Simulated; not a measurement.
## Mg2Ge (Fm-3m): stress along the axis against strain, fitted and tested on a withheld row

The database entry behind the starting cell differs from later determinations by our own check (0.1 to 0.3 % short, probably kX units), so it need not match the best structure at ambient conditions.

System: Mg2Ge (Fm-3m), 2 Mg and 1 Ge in the cell. From the study “Mg2Ge (Fm-3m) under uniaxial strain along [110]”.

Method: DFT PBEsol, scalar-relativistic, plane waves, PAW; PAW set soft_1. Settings shared by all rows: cutoff 420 eV, Gaussian occupations, smearing width 0.01 eV. The PAW files were made for PBE; the program adapts parts of them to the functional of the run, but their partial waves stay those of PBE, an approximation that was not tested in this session. Only the zone centre was solved, so an instability at another wavevector cannot show here.

Stress is positive in compression; energies are extrapolated to zero smearing, and E0 is that at rest; the edges not held and the atoms are relaxed in each cell; all runs use 12×12×12 k points and Gaussian smearing of 0.01 eV.

The table, with one value held back:

| strain (%) | stress along the axis (GPa) |
| --- | --- |
| -4 | 4.318 |
| -3 | ? |
| -2 | 2.145 |
| -1 | 1.066 |
| 0 | 0.005 |
| 1 | -1.010 |
| 2 | -1.950 |
| 3 | -2.850 |
| 4 | -3.597 |

Q: Fit the rows given and predict the stress along the axis at strain = -3 %.

**Law.** Hooke's law makes the stress proportional to the strain at first, and higher-order elasticity bends the line, so a cubic is fitted; stress is positive in compression. In symbols, σ = c0 + c1 x + c2 x² + c3 x³, x in %, with stress along the axis in GPa.

**Fit.** Least squares on 8 rows gives c0 = 0.0053272, c1 = -1.0403, c2 = 0.021969 and c3 = 0.0031421.

| strain (%) | computed | fit | computed − fit |
| --- | --- | --- | --- |
| -4 | 4.318 | 4.3169 | 0.0011 |
| -2 | 2.145 | 2.1487 | -0.0037 |
| -1 | 1.066 | 1.0645 | 0.0015 |
| 0 | 0.005 | 0.0053 | -0.0003 |
| 1 | -1.010 | -1.0099 | -0.0001 |
| 2 | -1.950 | -1.9623 | 0.0123 |
| 3 | -2.850 | -2.8330 | -0.0170 |
| 4 | -3.597 | -3.6033 | 0.0063 |

The slope at zero strain gives a Young’s modulus of −100 c1 = 104 GPa along [110].

**Prediction.** At strain = -3 % the law predicts 3.2391 GPa. The computed value is 3.264 GPa, 0.0249 above the prediction (0.8 % of it). The row lies between fitted rows, so this is an interpolation. The miss is 3.2 times the rms residual of the fit, 0.0079.

Measured cost of this study's runs, whether or not they are used above (PBEsol, Mg2Ge, 3 atoms, cutoff 420 eV), all on 4 threads of Arm Neoverse V1, shared host:

| run | k-mesh | runs | wall time |
| --- | --- | --- | --- |
| cell relaxation | 10×10×10 | 1 | 4 s |
| cell relaxation | 12×12×12 | 9 | 3.5 to 26 s each |
| DFPT phonons | 12×12×12 | 9 | 16 to 77 s each |

[Hosts, paths, dates, database ids (printed as entryN), source tags and the programs' standing remarks are cut or masked in the printed files.]
